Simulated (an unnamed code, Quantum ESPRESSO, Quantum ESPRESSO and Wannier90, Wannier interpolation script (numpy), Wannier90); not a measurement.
# Spin Hall response of NbC

Wanted: a Wannier model of NbC with spin–orbit coupling and its spin Hall conductivity.

Program: Quantum ESPRESSO and Wannier90. Level of theory: PBE, plane waves, spinors with spin–orbit coupling; Wannier interpolation. Results are calculated unless marked as measured.

## 1. Starting point

Symmetry: Fm-3m, No. 225, cubic system. Conventional cell: a = 4.469 Å, b = 4.469 Å, c = 4.469 Å, α = 90.00°, β = 90.00°, γ = 90.00°. Nearest to Nb lie 6 C at 2.23 Å. C has 6 Nb at 2.23 Å nearest. Farther neighbours are not listed.

As a file:

```cif
data_structure
_symmetry_space_group_name_H-M 'P 1'
_symmetry_Int_Tables_number 1
_cell_length_a 3.1601
_cell_length_b 3.1601
_cell_length_c 3.1601
_cell_angle_alpha 60.000
_cell_angle_beta 60.000
_cell_angle_gamma 60.000
_cell_volume 22.32
loop_
_atom_site_label
_atom_site_type_symbol
_atom_site_fract_x
_atom_site_fract_y
_atom_site_fract_z
_atom_site_occupancy
Nb1 Nb 0.00000 0.00000 0.00000 1
C2 C 0.50000 0.50000 0.50000 1
```

The cell is taken from the Crystallography Open Database. 

## 2. SCF on spinors

A spin Hall current needs spin–orbit coupling here, so the states are spinors from the start. The run fixes the density and the energy scale for the windows of the Wannier step.

scf.in reads:

```
&control
  calculation = 'scf', prefix = 'w', outdir = './tmp', pseudo_dir = './pseudo'
/
&system
  ibrav = 0, nat = 2, ntyp = 2
  ecutwfc = 70
  occupations = 'smearing', smearing = 'fd', degauss = 0.003675
  nbnd = 37
  noncolin = .true., lspinorb = .true.
/
&electrons
  conv_thr = 1e-09, mixing_beta = 0.4, mixing_mode = 'TF', electron_maxstep = 100
/
CELL_PARAMETERS angstrom
 0.00000000 2.23455000 2.23455000
 2.23455000 0.00000000 2.23455000
 2.23455000 2.23455000 0.00000000
ATOMIC_SPECIES
 Nb 1.0 Nb.upf
 C 1.0 C.upf
ATOMIC_POSITIONS crystal
 Nb 0.00000000 0.00000000 0.00000000
 C 0.50000000 0.50000000 0.50000000
K_POINTS automatic
 6 6 6 0 0 0
```

Run with:

```
$ OMP_NUM_THREADS=1 mpirun -n 2 pw.x -nk 2 -in scf.in > scf.out
```

Output:

```text
[excerpt: banner, timings and solver notes left out]
Program PWSCF v.7.5 starts
     bravais-lattice index     =            0
     lattice parameter (alat)  =       5.9718  a.u.
     unit-cell volume          =     150.5902 (a.u.)^3
     number of atoms/cell      =            2
     number of atomic types    =            2
     number of electrons       =        17.00
     number of Kohn-Sham states=           37
     kinetic-energy cutoff     =      70.0000  Ry
     charge density cutoff     =     280.0000  Ry
     scf convergence threshold =      1.0E-09
     mixing beta               =       0.4000
     number of iterations used =            8  TF        mixing
     Exchange-correlation= PBE
                           (   1   4   3   4   0   0   0)
     Non magnetic calculation with spin-orbit
     celldm(1)=   5.971782  celldm(2)=   0.000000  celldm(3)=   0.000000
     celldm(4)=   0.000000  celldm(5)=   0.000000  celldm(6)=   0.000000
     crystal axes: (cart. coord. in units of alat)
               a(1) = (   0.000000   0.707107   0.707107 )
               a(2) = (   0.707107   0.000000   0.707107 )
               a(3) = (   0.707107   0.707107   0.000000 )
     reciprocal axes: (cart. coord. in units 2 pi/alat)
               b(1) = ( -0.707107  0.707107  0.707107 )
               b(2) = (  0.707107 -0.707107  0.707107 )
               b(3) = (  0.707107  0.707107 -0.707107 )
     PseudoPot. # 1 for Nb read from file:
     ./pseudo/Nb.upf
     Pseudo is Norm-conserving + core correction, Zval = 13.0
     Generated using ONCVPSP code by D. R. Hamann
     PseudoPot. # 2 for C  read from file:
     ./pseudo/C.upf
     Pseudo is Norm-conserving + core correction, Zval =  4.0
     Generated using ONCVPSP code by D. R. Hamann
     atomic species   valence    mass     pseudopotential
     Nb               13.00     1.00000     Nb( 1.00)
     C                 4.00     1.00000     C ( 1.00)
     48 Sym. Ops., with inversion, found
   Cartesian axes
     site n.     atom                  positions (alat units)
         1        Nb     tau(   1) = (   0.0000000   0.0000000   0.0000000  )
         2        C      tau(   2) = (   0.7071068   0.7071068   0.7071068  )
     number of k points=    16  Fermi-Dirac smearing, width (Ry)=  0.0037
                       cart. coord. in units 2pi/alat
        k(    1) = (   0.0000000   0.0000000   0.0000000), wk =   0.0046296
        k(    2) = (   0.1178511   0.1178511  -0.1178511), wk =   0.0370370
[... cut ...]
     6.8550   6.8550  14.8210  14.8210  15.1143  15.1143  17.5902  17.5902
    17.7292  17.7292  21.0013  21.0013  22.1884  22.1884  22.2999  22.2999
    25.4841  25.4841  29.0857  29.0857  31.1227  31.1227  36.8062  36.8062
    37.0332  37.0332  37.2242  37.2242  39.3079
          k =-0.2357-0.4714 0.7071 (  1492 PWs)   bands (ev):
   -36.5789 -36.5789 -14.2320 -14.2320 -12.2738 -12.2738 -11.9988 -11.9988
     7.7855   7.7855  13.2286  13.2286  14.7218  14.7218  14.9486  14.9486
    18.9422  18.9422  21.6075  21.6075  22.2643  22.2643  23.1797  23.1797
    26.4926  26.4926  29.7415  29.7415  32.2297  32.2297  32.3620  32.3620
    36.1441  36.1441  37.8459  37.8459  42.2531
          k =-0.1179-0.3536 0.5893 (  1498 PWs)   bands (ev):
   -36.5608 -36.5608 -14.2776 -14.2776 -12.3268 -12.3268 -12.0645 -12.0645
     7.9810   7.9810  13.2270  13.2270  14.5310  14.5310  14.7798  14.7798
    20.3477  20.3477  20.4468  20.4468  22.2688  22.2688  25.0978  25.0978
    25.3541  25.3541  29.9001  29.9001  32.3374  32.3374  32.7287  32.7287
    34.9689  34.9689  39.4647  39.4647  39.5827
          k =-0.7071 0.2357 0.0000 (  1494 PWs)   bands (ev):
   -36.5518 -36.5518 -14.2945 -14.2945 -12.3249 -12.3249 -12.1227 -12.1227
     7.4313   7.4313  14.5469  14.5469  14.8001  14.8001  15.0094  15.0094
    19.2289  19.2289  21.5883  21.5883  22.2485  22.2485  23.3522  23.3522
    24.9829  24.9829  31.1898  31.1898  31.2902  31.2902  33.4488  33.4488
    36.6496  36.6496  38.4091  38.4091  38.7813
     the Fermi energy is    18.9595 ev
!    total energy              =    -136.69951051 Ry
     estimated scf accuracy    <          7.6E-11 Ry
     smearing contrib. (-TS)   =      -0.00058922 Ry
     internal energy E=F+TS    =    -136.69892128 Ry
     The total energy is F=E-TS. E is the sum of the following terms:
     one-electron contribution =      -7.10024796 Ry
     hartree contribution      =      14.70883398 Ry
     xc contribution           =     -30.45445743 Ry
     ewald contribution        =    -113.85304987 Ry
     convergence has been achieved in  11 iterations
     XML data file, charge density, pseudopotentials, collected wavefunctions
     Called by init_run:
     Called by electrons:
     Called by c_bands:
     Called by *egterg:
     Called by h_psi:
                                        0.00s GPU  (     318 calls)
     General routines
     Parallel routines
=------------------------------------------------------------------------------=
   JOB DONE.
=------------------------------------------------------------------------------=
=------------------------------------------------------------------------------=
   JOB DONE.
=------------------------------------------------------------------------------=
```

Wall time 9.4 s (2 MPI ranks of Arm Neoverse V2, shared host); 19 s of CPU time.

This step gave:

```yaml
fermi_energy: 18.96 eV
```

The run, held to time reversal, converged; its Fermi energy lies at 18.96 eV on this program's zero.

## 3. Reference path

A path that lies mostly off the mesh serves as the test of the interpolation.

bands.in reads:

```
&control
  calculation = 'bands', prefix = 'w', outdir = './tmp', pseudo_dir = './pseudo', verbosity = 'low'
/
&system
  ibrav = 0, nat = 2, ntyp = 2
  ecutwfc = 70
  occupations = 'smearing', smearing = 'fd', degauss = 0.003675
  nbnd = 37
  noncolin = .true., lspinorb = .true.
/
&electrons
  conv_thr = 1e-09, mixing_beta = 0.4, mixing_mode = 'TF', electron_maxstep = 100, diago_full_acc = .true.
/
CELL_PARAMETERS angstrom
 0.00000000 2.23455000 2.23455000
 2.23455000 0.00000000 2.23455000
 2.23455000 2.23455000 0.00000000
ATOMIC_SPECIES
 Nb 1.0 Nb.upf
 C 1.0 C.upf
ATOMIC_POSITIONS crystal
 Nb 0.00000000 0.00000000 0.00000000
 C 0.50000000 0.50000000 0.50000000
K_POINTS crystal_b
6
 0.00000000 0.00000000 0.00000000 10
 0.50000000 0.00000000 0.50000000 10
 0.62500000 0.25000000 0.62500000 10
 0.37500000 0.37500000 0.75000000 10
 0.00000000 0.00000000 0.00000000 10
 0.50000000 0.50000000 0.50000000 10
```

Run with:

```
$ OMP_NUM_THREADS=1 mpirun -n 2 pw.x -nk 2 -in bands.in > bands.out
```

Output:

```text
[excerpt: banner, timings and solver notes left out]
[banner, memory and clock lines left out]
     bravais-lattice index     =            0
     lattice parameter (alat)  =       5.9718  a.u.
     unit-cell volume          =     150.5902 (a.u.)^3
     number of atoms/cell      =            2
     number of atomic types    =            2
     number of electrons       =        17.00
     number of Kohn-Sham states=           37
     kinetic-energy cutoff     =      70.0000  Ry
     charge density cutoff     =     280.0000  Ry
     Exchange-correlation= PBE
[...]
34.0791  34.0791  41.3694  41.3694  41.9824
          k = 0.3536 0.3536 0.3536 (  1476 PWs)   bands (ev):
   -36.5877 -36.5877 -14.2543 -14.2543 -12.3241 -12.3241 -11.8392 -11.8392
     9.1849   9.1849  11.4235  11.4235  13.8341  13.8341  13.8670  13.8670
    21.1401  21.1401  21.1428  21.1428  22.5670  22.5670  24.8042  24.8042
    27.8977  27.8977  27.9219  27.9219  31.4743  31.4743  31.6778  31.6778
    34.2681  34.2681  41.8210  41.8210  42.0685
     XML data file, pseudopotentials, collected wavefunctions
                                        0.00s GPU  (     922 calls)
                                        0.00s GPU  (     922 calls)
```

Elapsed: 21 s, on 2 MPI ranks; 42 s of CPU time.

## 4. States on the Wannier mesh

This interface needs every point of a uniform mesh, without symmetry, and many empty states for the outer window.

nscf.in reads:

```
&control
  calculation = 'nscf', prefix = 'w', outdir = './tmp', pseudo_dir = './pseudo', verbosity = 'low'
/
&system
  ibrav = 0, nat = 2, ntyp = 2
  ecutwfc = 70
  occupations = 'smearing', smearing = 'fd', degauss = 0.003675
  nbnd = 62
  noncolin = .true., lspinorb = .true.
  nosym = .true., noinv = .true.
/
&electrons
  conv_thr = 1e-09, mixing_beta = 0.4, mixing_mode = 'TF', electron_maxstep = 100, diago_full_acc = .true.
/
CELL_PARAMETERS angstrom
 0.00000000 2.23455000 2.23455000
 2.23455000 0.00000000 2.23455000
 2.23455000 2.23455000 0.00000000
ATOMIC_SPECIES
 Nb 1.0 Nb.upf
 C 1.0 C.upf
ATOMIC_POSITIONS crystal
 Nb 0.00000000 0.00000000 0.00000000
 C 0.50000000 0.50000000 0.50000000
K_POINTS crystal
125
 0.0000000000 0.0000000000 0.0000000000 0.00800000
 0.0000000000 0.0000000000 0.2000000000 0.00800000
 0.0000000000 0.0000000000 0.4000000000 0.00800000
 ... (the rest of the uniform mesh)
```

Run with:

```
$ OMP_NUM_THREADS=1 mpirun -n 2 pw.x -nk 2 -in nscf.in > nscf.out
```

Output:

```text
[excerpt: banner, timings and solver notes left out]
[banner, memory and clock lines left out]
     bravais-lattice index     =            0
     lattice parameter (alat)  =       5.9718  a.u.
     unit-cell volume          =     150.5902 (a.u.)^3
     number of atoms/cell      =            2
     number of atomic types    =            2
     number of electrons       =        17.00
     number of Kohn-Sham states=           62
     kinetic-energy cutoff     =      70.0000  Ry
     charge density cutoff     =     280.0000  Ry
[...]
Dense  grid:    11935 G-vectors     FFT dimensions: (  32,  32,  32)
     The potential is recalculated from file :
     ./tmp/w.save/charge-density
     Starting wfcs are   28 randomized atomic wfcs +   34 random wfcs
     Band Structure Calculation
     End of band structure calculation
     Number of k-points >= 100: set verbosity='high' to print the bands.
     the Fermi energy is    18.8378 ev
     (compare with:    18.9595 eV, computed in scf)
     XML data file, pseudopotentials, collected wavefunctions
                                        0.00s GPU  (    2255 calls)
                                        0.00s GPU  (    2255 calls)
```

The job ended after 1.7 min (2 MPI ranks; 3.4 min of CPU time).

## 5. Overlaps, projections and spin matrices

Overlaps between neighbouring points give spreads and the position operator; the spin matrices serve the spin current.

pw2wan.in reads:

```
&inputpp
  outdir = './tmp', prefix = 'w', seedname = 'w'
  write_mmn = .true., write_amn = .true., write_spn = .true., spn_formatted = .true.
/
```

Run with:

```
$ OMP_NUM_THREADS=1 mpirun -n 2 pw2wannier90.x -in pw2wan.in > pw2wannier90.out
```

Output:

```text
[excerpt: banner, timings and solver notes left out]
[banner, memory and clock lines left out]
     Reading nscf_save data
     ./tmp/w.save/
     IMPORTANT: XC functional enforced from input :
     Exchange-correlation= PBE
                           (   1   4   3   4   0   0   0)
     Any further DFT definition will be discarded
     Please, verify this is what you really want
     Reading collected, re-writing distributed wavefunctions
      Spin CASE ( non-collinear )
  Wannier mode is: standalone
  -----------------
  *** Reading nnkp
  -----------------
[...]
0.000000    0.000000    0.000000  1  1  1    1.000000
[... cut ...]
  *** Compute  A projections
  Number of local k points =      125
  AMN calculated
  ---------------
  *** Compute  M
  ---------------
  Number of local k points =      125
  MMN calculated
  ------------------
  *** Compute  Spin
  ------------------
  Number of local k points =      125
  SPIN calculated
  *** Orbital terms are not computed
  *** SHC terms are not computed
  ----------------
  *** Write bands
  ----------------
  *** Plot info is not printed
  *** Parity info is not printed
  ------------
  *** Stop pp
  ------------
     Internal routines:
     Internal routines:
```

Elapsed: 31 s, on 2 MPI ranks.

## 6. Wannier90

The subspace is chosen for smoothness across the zone with the frozen states kept; with no localisation steps the functions are the projections of the trial orbitals on that subspace.

w.win reads:

```
num_wann = 26
num_bands = 54
exclude_bands = 1-8
dis_win_max = 59.51
dis_froz_max = 21.96
dis_num_iter = 100
dis_conv_tol = 1e-7
dis_mix_ratio = 0.8
num_iter = 0
conv_tol = 1e-6
conv_window = 4
num_print_cycles = 50
guiding_centres = true
spinors = true
spn_formatted = true
write_u_matrices = true
begin projections
f=0.000000,0.000000,0.000000:s;p;d
f=0.500000,0.500000,0.500000:s;p
end projections
begin unit_cell_cart
ang
 0.00000000 2.23455000 2.23455000
 2.23455000 0.00000000 2.23455000
 2.23455000 2.23455000 0.00000000
end unit_cell_cart
begin atoms_frac
Nb 0.00000000 0.00000000 0.00000000
C 0.50000000 0.50000000 0.50000000
end atoms_frac
mp_grid = 5 5 5
begin kpoints
 0.0000000000 0.0000000000 0.0000000000
 0.0000000000 0.0000000000 0.2000000000
 0.0000000000 0.0000000000 0.4000000000
 ... (the rest of the uniform mesh)
end kpoints
```

Run with:

```
$ OMP_NUM_THREADS=1 mpirun -n 2 wannier90.x w > wannier90.out
```

Output:

```text
[excerpt: banners, tables of k-points and intermediate centres left out]
                                    SYSTEM
                                    ------
                              Lattice Vectors (Ang)
                    a_1     0.000000   2.234550   2.234550
                    a_2     2.234550   0.000000   2.234550
                    a_3     2.234550   2.234550   0.000000
                   Unit Cell Volume:      22.31517  (Ang^3)
                        Reciprocal-Space Vectors (Ang^-1)
                    b_1    -1.405917   1.405917   1.405917
                    b_2     1.405917  -1.405917   1.405917
                    b_3     1.405917   1.405917  -1.405917
 *----------------------------------------------------------------------------*
 |   Site       Fractional Coordinate          Cartesian Coordinate (Ang)     |
 +----------------------------------------------------------------------------+
 | nb   1   0.00000   0.00000   0.00000   |    0.00000   0.00000   0.00000    |
 | c    1   0.50000   0.50000   0.50000   |    2.23455   2.23455   2.23455    |
 *----------------------------------------------------------------------------*
                                ------------
                                K-POINT GRID
[... cut ...]
  WF centre and spread    8  ( -0.000000,  0.000000,  0.000000 )     2.32781788
  WF centre and spread    9  ( -0.000000, -0.000000,  0.000000 )     0.91671572
  WF centre and spread   10  (  0.000000, -0.000000, -0.000000 )     0.91671572
  WF centre and spread   11  (  0.000000,  0.000000,  0.000000 )     1.18693438
  WF centre and spread   12  ( -0.000000, -0.000000,  0.000000 )     1.18693438
  WF centre and spread   13  ( -0.000000,  0.000000, -0.000000 )     1.18693438
  WF centre and spread   14  (  0.000000,  0.000000, -0.000000 )     1.18693438
  WF centre and spread   15  (  0.000000,  0.000000,  0.000000 )     0.91671572
  WF centre and spread   16  (  0.000000,  0.000000, -0.000000 )     0.91671572
  WF centre and spread   17  ( -0.000000, -0.000000,  0.000000 )     1.18693442
  WF centre and spread   18  ( -0.000000, -0.000000, -0.000000 )     1.18693442
  WF centre and spread   19  (  2.234550,  2.234550,  2.234550 )     0.74045485
  WF centre and spread   20  (  2.234550,  2.234550,  2.234550 )     0.74045485
  WF centre and spread   21  (  2.234550,  2.234550,  2.234550 )     0.70245196
  WF centre and spread   22  (  2.234550,  2.234550,  2.234550 )     0.70245196
  WF centre and spread   23  (  2.234550,  2.234550,  2.234550 )     0.70245197
  WF centre and spread   24  (  2.234550,  2.234550,  2.234550 )     0.70245197
  WF centre and spread   25  (  2.234550,  2.234550,  2.234550 )     0.70245197
  WF centre and spread   26  (  2.234550,  2.234550,  2.234550 )     0.70245197
  Sum of centres and spreads ( 17.876400, 17.876400, 17.876400 )    34.87232381
         Spreads (Ang^2)       Omega I      =    20.008816842
        ================       Omega D      =     0.000068905
                               Omega OD     =    14.863438060
    Final Spread (Ang^2)       Omega Total  =    34.872323807
 Writing checkpoint file w.chk... done
 *---------------------------------------------------------------------------*
 |                               PLOTTING                                    |
 *---------------------------------------------------------------------------*
 *===========================================================================*
 *===========================================================================*
 All done: wannier90 exiting
```

Wannier90's subspace iteration was stopped at its cap, which is common practice; the check of the interpolation is the first test of the model.

This step gave:

```
gauge-invariant spread : 20.01 Å²
diagonal spread        : 6.89e-5 Å²
off-diagonal spread    : 14.86 Å²
total spread           : 34.87 Å²
```

[end of part 1 of 3]

[Logs and program files are shortened in this print: banners, set-up blocks, solver, clock and traceback lines can be left out without a mark of their own.]

[Logs are printed without paths, hosts, clocks, repeated set-up lines and the standing remarks that a program may print on its own settings, such as how far it seeks lower states.]

[Hosts, paths, dates, database ids (printed as entryN), source tags and the programs' standing remarks are cut or masked in the printed files.]

[Where a cell is said to come from a database of computed structures, the database is the Materials Project.]

[Lattice constants of own cells that a recipe calls measured were typed without a cited source.]
